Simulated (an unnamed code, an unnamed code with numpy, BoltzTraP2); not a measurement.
# Carriers in N, part 2 of 2

How do electrons and holes move in N? Find the band edges, their curvature and the transport coefficients against doping.

unnamed code; DFT LDA, scalar-relativistic, plane waves, PAW.

So far, gap on the ground-state mesh (eV): step 2 (a first look on a coarse mesh) 6.75; step 3 (rough relaxation) 6.26; step 4 (relaxing the structure) 6.19; step 5 (tight relaxation) 6.17; step 7 (curvature at the band edges) 6.17.

**8. Boltzmann transport at constant relaxation time**

Boltzmann transport with one relaxation time: doping only moves the chemical potential, and τ drops out of the Seebeck and Hall coefficients.

This step: DFT LDA, scalar-relativistic, plane waves, PAW (unnamed code with numpy post-processing).

This step gave:

* hole density-of-states mass at 300 K: 8.15 m_e, all valleys
* electron density-of-states mass at 300 K: 1.2 m_e, all valleys; rough where light
* gap used: 6.173 eV

Rigid bands, constant relaxation time; rows that the mesh does not resolve are left out; y agrees with x. Transport, by row, the first 40 of 48 rows:

```tsv
T (K)	doping (cm^-3, + holes)	mu - E_VBM (eV)	S x (uV/K)	S z (uV/K)	sigma/tau x (1/(Ω m s))	sigma/tau z (1/(Ω m s))	kappa_e/tau x (W/(m K s))	kappa_e/tau z (W/(m K s))	S² sigma/tau x (W/(m K² s))	S² sigma/tau z (W/(m K² s))	R_H, B along z (cm³/C)	Lorenz number (1e-8 V²/K²)	conductivity mass (m_e)	minority/majority carriers	mean S with tau ~ 1/DOS (uV/K)
300	-1.00e21	6.46	-37.2	-33.6	2.89e19	1.08e19	2.06e14	7.77e13	4.00e10	1.22e10	-0.00623	2.38	1.23	1.80e-109	-19
300	-3.00e20	6.302	-78	-79.3	9.24e18	3.52e18	6.15e13	2.35e13	5.62e10	2.21e10	-0.0208	2.22	1.15	2.60e-106	-52.5
300	-1.00e20	6.228	-141.2	-140	3.15e18	1.20e18	1.93e13	7.43e12	6.27e10	2.36e10	-0.0624	2.04	1.13	1.40e-104	-104.6
300	-3.00e19	6.178	-230.2	-228.6	9.51e17	3.66e17	5.50e12	2.11e12	5.04e10	1.91e10	-0.208	1.93	1.12	3.10e-103	-187.1
300	-1.00e19	6.145	-320.2	-318.7	3.18e17	1.23e17	1.80e12	6.89e11	3.26e10	1.24e10	-0.625	1.88	1.11	3.50e-102	-274.7
300	-3.00e18	6.112	-422.2	-420.8	9.54e16	3.68e16	5.34e11	2.05e11	1.70e10	6.52e9	-2.08	1.86	1.11	4.20e-101	-375.8
300	-1.00e18	6.083	-516.4	-515	3.18e16	1.23e16	1.78e11	6.81e10	8.49e9	3.26e9	-6.25	1.86	1.11	3.80e-100	-469.8
300	-1.00e17	6.023	-714.6	-713.2	3.18e15	1.23e15	1.77e10	6.80e9	1.63e9	6.25e8	-62.5	1.86	1.11	3.90e-98	-667.8
300	1.00e17	0.2242	975.8	906.8	7.41e14	2.10e14	4.44e9	5.32e8	7.05e8	1.73e8	56.8	1.85	5	3.90e-98	899
300	1.00e18	0.1647	777.4	708.4	7.41e15	2.10e15	4.44e10	5.32e9	4.48e9	1.06e9	5.68	1.85	5	3.90e-100	700.6
300	3.00e18	0.1362	682.8	613.8	2.22e16	6.31e15	1.33e11	1.59e10	1.04e10	2.38e9	1.89	1.85	5	4.30e-101	605.9
300	1.00e19	0.105	579.2	510	7.40e16	2.10e16	4.44e11	5.31e10	2.48e10	5.46e9	0.568	1.85	5	3.90e-102	502.4
300	3.00e19	0.0764	484.9	415.4	2.22e17	6.26e16	1.33e12	1.59e11	5.22e10	1.08e10	0.189	1.86	5.01	4.20e-103	408.2
300	1.00e20	0.0443	382.6	312	7.38e17	2.05e17	4.43e12	5.23e11	1.08e11	1.99e10	0.0568	1.86	5.03	3.70e-104	306.2
300	3.00e20	0.0133	291.8	218	2.20e18	5.80e17	1.33e13	1.52e12	1.87e11	2.76e10	0.0189	1.88	5.09	3.70e-105	216.3
300	1.00e21	-0.0262	200	116.2	7.17e18	1.58e18	4.37e13	4.54e12	2.87e11	2.13e10	0.00565	1.92	5.31	2.40e-106	128.7
600	-1.00e21	6.451	-72.3	-71.3	2.86e19	1.07e19	3.82e14	1.46e14	1.49e11	5.44e10	-0.00624	2.24	1.25	1.30e-54	-41.9
600	-3.00e20	6.285	-138.4	-137.7	9.06e18	3.45e18	1.10e14	4.16e13	1.74e11	6.54e10	-0.0208	2.03	1.18	1.10e-52	-99.9
600	-1.00e20	6.194	-218.6	-218	3.08e18	1.17e18	3.53e13	1.34e13	1.47e11	5.57e10	-0.0625	1.91	1.15	1.90e-51	-174.5
600	-3.00e19	6.119	-316.7	-315.9	9.28e17	3.55e17	1.04e13	3.94e12	9.31e10	3.54e10	-0.208	1.86	1.15	2.70e-50	-269.8
600	-1.00e19	6.058	-409.7	-408.8	3.10e17	1.18e17	3.43e12	1.31e12	5.20e10	1.98e10	-0.625	1.84	1.14	2.60e-49	-361.8
600	-3.00e18	5.995	-512.9	-511.9	9.31e16	3.56e16	1.03e12	3.91e11	2.45e10	9.33e9	-2.08	1.84	1.14	2.90e-48	-464.6
600	-1.00e18	5.937	-607.4	-606.4	3.10e16	1.19e16	3.42e11	1.30e11	1.14e10	4.36e9	-6.25	1.84	1.14	2.60e-47	-559
600	-1.00e17	5.818	-805.7	-804.8	3.10e15	1.19e15	3.42e10	1.30e10	2.01e9	7.69e8	-62.5	1.84	1.14	2.70e-45	-757.3
600	1.00e17	0.5113	1069	991.6	6.72e14	9.94e13	6.18e9	8.84e8	7.67e8	97800000	55.5	1.53	5.86	2.70e-45	1012
600	1.00e18	0.3922	870.4	793.2	6.72e15	9.94e14	6.18e10	8.84e9	5.09e9	6.26e8	5.55	1.53	5.86	2.70e-47	813.5
600	3.00e18	0.3354	775.8	698.6	2.01e16	2.98e15	1.85e11	2.65e10	1.21e10	1.46e9	1.85	1.53	5.86	3.00e-48	718.8
600	1.00e19	0.2731	672	594.9	6.71e16	9.93e15	6.18e11	8.85e10	3.03e10	3.51e9	0.555	1.53	5.86	2.70e-49	615.1
600	3.00e19	0.2161	577.4	500.3	2.01e17	2.97e16	1.85e12	2.66e11	6.71e10	7.43e9	0.185	1.53	5.87	2.90e-50	520.7
600	1.00e20	0.1533	474	397	6.70e17	9.78e16	6.17e12	8.87e11	1.51e11	1.54e10	0.0555	1.53	5.88	2.60e-51	417.8
600	3.00e20	0.095	380.1	303.6	2.00e18	2.84e17	1.85e13	2.68e12	2.90e11	2.62e10	0.0185	1.54	5.91	2.80e-52	325.4
600	1.00e21	0.0274	278.8	204.9	6.62e18	8.45e17	6.09e13	9.09e12	5.14e11	3.55e10	0.00552	1.55	6	2.30e-53	229.3
900	-1.00e21	6.437	-103.2	-102.3	2.80e19	1.05e19	5.24e14	1.94e14	2.98e11	1.10e11	-0.00626	2.08	1.27	3.40e-36	-63.9
900	-3.00e20	6.255	-182.4	-181.1	8.84e18	3.35e18	1.53e14	5.74e13	2.94e11	1.10e11	-0.0209	1.93	1.21	1.20e-34	-137.1
900	-1.00e20	6.142	-268.5	-267.4	2.99e18	1.14e18	5.00e13	1.88e13	2.16e11	8.13e10	-0.0626	1.85	1.19	1.50e-33	-220.2
900	-3.00e19	6.039	-369.1	-367.9	9.03e17	3.44e17	1.49e13	5.58e12	1.23e11	4.65e10	-0.209	1.83	1.18	1.90e-32	-319.4
900	-1.00e19	5.95	-462.9	-461.7	3.01e17	1.15e17	4.94e12	1.86e12	6.46e10	2.44e10	-0.626	1.82	1.18	1.80e-31	-412.6
900	-3.00e18	5.856	-566.3	-565.1	9.05e16	3.44e16	1.48e12	5.56e11	2.90e10	1.10e10	-2.09	1.81	1.18	2.00e-30	-515.9
900	-1.00e18	5.771	-660.9	-659.7	3.02e16	1.15e16	4.93e11	1.85e11	1.32e10	5.00e9	-6.26	1.81	1.18	1.80e-29	-610.4
900	-1.00e17	5.592	-859.2	-858	3.02e15	1.15e15	4.93e10	1.85e10	2.23e9	8.45e8	-62.6	1.81	1.18	1.80e-27	-808.8
```

Mean of the diagonal. Seebeck coefficient against p-type doping:

```tsv
p-type doping (cm^-3)	300 K (μV/K)	600 K (μV/K)	900 K (μV/K)
1.0e17	953	1043	1096
1.0e18	754	845	897
3.0e18	660	750	802
1.0e19	556	646	699
3.0e19	462	552	604
1.0e20	359	448	501
3.0e20	267	355	407
1.0e21	172	254	305
```

The density of states has structure finer than the step of the table below, so its rows give means over 0.25 eV, whole bins alone (the curve runs from -1.5 to 7.66 eV). Peaks (eV: height): -0.340: 8.00, 7.460: 15.1.

Table of density of states by energy, zero at the valence-band maximum; means over each step:

```tsv
energy (eV)	density of states (states/eV/cell)
-1.25	0.172
-1.00	0.541
-0.75	1.55
-0.50	5.34
-0.25	6.60
0.00	1.78
0.25	0
0.50	0
0.75	0
1.00	0
1.25	0
1.50	0
1.75	0
2.00	0
2.25	0
2.50	0
2.75	0
3.00	0
3.25	0
3.50	0
3.75	0
4.00	0
4.25	0
4.50	0
4.75	0
5.00	0
5.25	0
5.50	0
5.75	0
6.00	0
6.25	0.157
6.50	0.414
6.75	0.664
7.00	1.06
7.25	3.24
7.50	8.38
```

Settings: bands on 16×16×12 points, 1982 star functions (5 a point), sums on 90×90×70; no shift of the gap.

The thermal density-of-states mass of electrons, 1.2 mₑ, agrees with 1.2 mₑ from the curvature and the valley count.

**9. BoltzTraP2**

A public code on the same bands checks the own sums.

This step: DFT LDA, scalar-relativistic, plane waves, PAW; rigid bands, constant relaxation time (BoltzTraP2 26.3.1).

The run is started by

```
$ btp2 -vv -n 2 interpolate -m 5 -e -0.18 -E 0.18 boltztrap.boltztrap
$ btp2 -vv -n 2 integrate interpolation.bt2 300:1000:300
```

Wall time 4.2 s (2 threads of Arm Neoverse V2, shared host); peak memory 0.4 GiB.

Resolved: 1.6 or more steps of the interpolation mesh to the thermal or Fermi wavevector, and some 400 points in the thermal shell; interpolated between the rows of .condtens and .halltens to the stated doping; y agrees with x. Transport, by row:

```tsv
T (K)	doping (cm^-3, + holes)	mu - E_VBM (eV)	S x (uV/K)	S z (uV/K)	sigma/tau x (1/(Ω m s))	sigma/tau z (1/(Ω m s))	kappa_e/tau x (W/(m K s))	kappa_e/tau z (W/(m K s))	R_H xyz, B along z (cm³/C)	resolved by the mesh
300	-1.00e21	6.46	-35.4	-35.5	2.89e19	1.08e19	2.08e14	7.72e13	-0.00625	yes
300	-3.00e20	6.302	-78	-79.8	9.22e18	3.53e18	6.16e13	2.33e13	-0.0208	yes
300	-1.00e20	6.228	-141.7	-140.1	3.12e18	1.20e18	1.92e13	7.47e12	-0.0629	no
300	-3.00e19	6.179	-228.7	-227.3	9.48e17	3.67e17	5.58e12	2.13e12	-0.209	yes
300	-1.00e19	6.145	-318	-317.5	3.18e17	1.23e17	1.82e12	6.88e11	-0.624	yes
300	-1.00e18	6.083	-514.3	-514.1	3.19e16	1.23e16	1.79e11	6.77e10	-6.23	yes
300	1.00e18	0.1649	777.6	705.6	7.37e15	2.13e15	4.38e10	5.50e9	5.7	yes
300	1.00e19	0.1053	579.5	507.3	7.37e16	2.12e16	4.41e11	5.53e10	0.57	yes
300	3.00e19	0.0766	485.3	412.8	2.21e17	6.33e16	1.32e12	1.65e11	0.19	yes
300	1.00e20	0.0445	382.9	309.6	7.36e17	2.06e17	4.42e12	5.43e11	0.0569	yes
300	3.00e20	0.0134	292	216.2	2.20e18	5.82e17	1.32e13	1.56e12	0.0189	yes
300	1.00e21	-0.0261	200	115.4	7.17e18	1.57e18	4.38e13	4.62e12	0.00562	yes
600	-1.00e21	6.452	-72.3	-72.2	2.86e19	1.07e19	3.83e14	1.46e14	-0.00624	yes
600	-3.00e20	6.285	-138.6	-137.4	9.06e18	3.45e18	1.10e14	4.17e13	-0.0208	yes
600	-1.00e20	6.194	-218.8	-217.7	3.07e18	1.17e18	3.54e13	1.34e13	-0.0626	yes
600	-3.00e19	6.119	-316.6	-315.4	9.26e17	3.55e17	1.04e13	3.96e12	-0.209	yes
600	-1.00e19	6.058	-409.5	-408.3	3.09e17	1.19e17	3.45e12	1.31e12	-0.626	yes
600	-1.00e18	5.938	-607	-605.9	3.10e16	1.19e16	3.43e11	1.31e11	-6.26	yes
600	1.00e18	0.3923	870.3	792.2	6.71e15	9.97e14	6.15e10	8.76e9	5.54	yes
600	1.00e19	0.2732	672	594.1	6.71e16	9.96e15	6.18e11	8.89e10	0.554	yes
600	3.00e19	0.2162	577.4	499.6	2.01e17	2.98e16	1.85e12	2.67e11	0.185	yes
600	1.00e20	0.1534	473.9	396.3	6.70e17	9.81e16	6.17e12	8.93e11	0.0554	yes
600	3.00e20	0.0951	380	303	2.00e18	2.84e17	1.85e13	2.69e12	0.0184	yes
600	1.00e21	0.0275	278.7	204.6	6.62e18	8.45e17	6.09e13	9.14e12	0.00551	yes
900	-1.00e21	6.437	-103.3	-102.6	2.80e19	1.05e19	5.24e14	1.94e14	-0.00625	yes
900	-3.00e20	6.256	-182.6	-181.2	8.84e18	3.35e18	1.53e14	5.76e13	-0.0208	yes
900	-1.00e20	6.143	-268.7	-267.3	2.99e18	1.14e18	5.01e13	1.88e13	-0.0626	yes
900	-3.00e19	6.039	-369.2	-367.8	9.02e17	3.43e17	1.49e13	5.60e12	-0.209	yes
900	-1.00e19	5.951	-462.9	-461.5	3.01e17	1.15e17	4.94e12	1.86e12	-0.626	yes
900	-1.00e18	5.771	-660.9	-659.5	3.01e16	1.15e16	4.92e11	1.86e11	-6.26	yes
900	1.00e18	0.6392	906.4	878	6.17e15	7.04e14	6.47e10	1.41e10	5.42	yes
900	1.00e19	0.4605	708	679.9	6.17e16	7.04e15	6.49e11	1.43e11	0.542	yes
900	3.00e19	0.3752	613.4	585.5	1.85e17	2.11e16	1.95e12	4.29e11	0.181	yes
900	1.00e20	0.2814	509.7	482.4	6.16e17	6.99e16	6.48e12	1.43e12	0.0541	yes
900	3.00e20	0.1949	415.1	389.5	1.84e18	2.06e17	1.94e13	4.29e12	0.018	yes
900	1.00e21	0.097	311.8	292.3	6.10e18	6.54e17	6.43e13	1.42e13	0.00539	yes
```

Where its mesh resolves the carriers it lies within 2 µV/K of the own sums, in the mean over directions.

**10. Outcome**

| Quantity | Value |
| --- | --- |
| gap | 6.173 eV, indirect |
| valence-band maximum | A |
| conduction-band minimum | Γ |
| electron masses (mₑ) | 0.862, 0.862, 2.24 |
| hole masses along [100], from the top branch down (mₑ) | 3.44, 3.44 |
| hole masses along [001], from the top branch down (mₑ) | 6.77, 6.77 |
| Seebeck coefficient at 300 K, n-type 1e19 cm⁻³ (x, y, z) | -320, -320, -319 µV/K |
| Seebeck coefficient at 300 K, p-type 1e19 cm⁻³ (x, y, z) | 579, 579, 510 µV/K |

N has an indirect gap of 6.17 eV at this level, from A to Γ, with conductivity masses of 1.1 mₑ (from the curvature) for electrons and 5 mₑ (thermal average) for holes. The conduction valley is anisotropic: its heaviest mass is 2.6 times its lightest. The valence top is 2-fold degenerate, so holes have several branches whose masses depend on direction. At 1e20 cm⁻³ and 300 K the power factor over τ is larger for holes, by a factor of 1.6; equal relaxation times are assumed, which favours heavy bands. BoltzTraP2 and the finer own interpolation differ by 0 µV/K in the median over 35 shared points, 2 at most. Between 1e17 and 1e18 cm⁻³ the Seebeck coefficient of holes falls by 198 µV/K, the (k/e) ln 10 = 198 µV/K a decade of a non-degenerate gas. Holes this heavy tend to trap themselves as small polarons, for which band transport fails. Semilocal functionals usually give gaps that are too small, and light masses that are too light along with them. Heavy hole masses rest on level differences of a few meV, which the changing plane-wave count disturbs at this cutoff; they can be off by a quarter.

[Launcher and loader lines and one remark on files are left out of these logs.]

[Logs are printed without paths, hosts, clocks, repeated set-up lines and the standing remarks that a program may print on its own settings, such as how far it seeks lower states.]

[Hosts, paths, dates, database ids (printed as entryN), source tags and the programs' standing remarks are cut or masked in the printed files.]
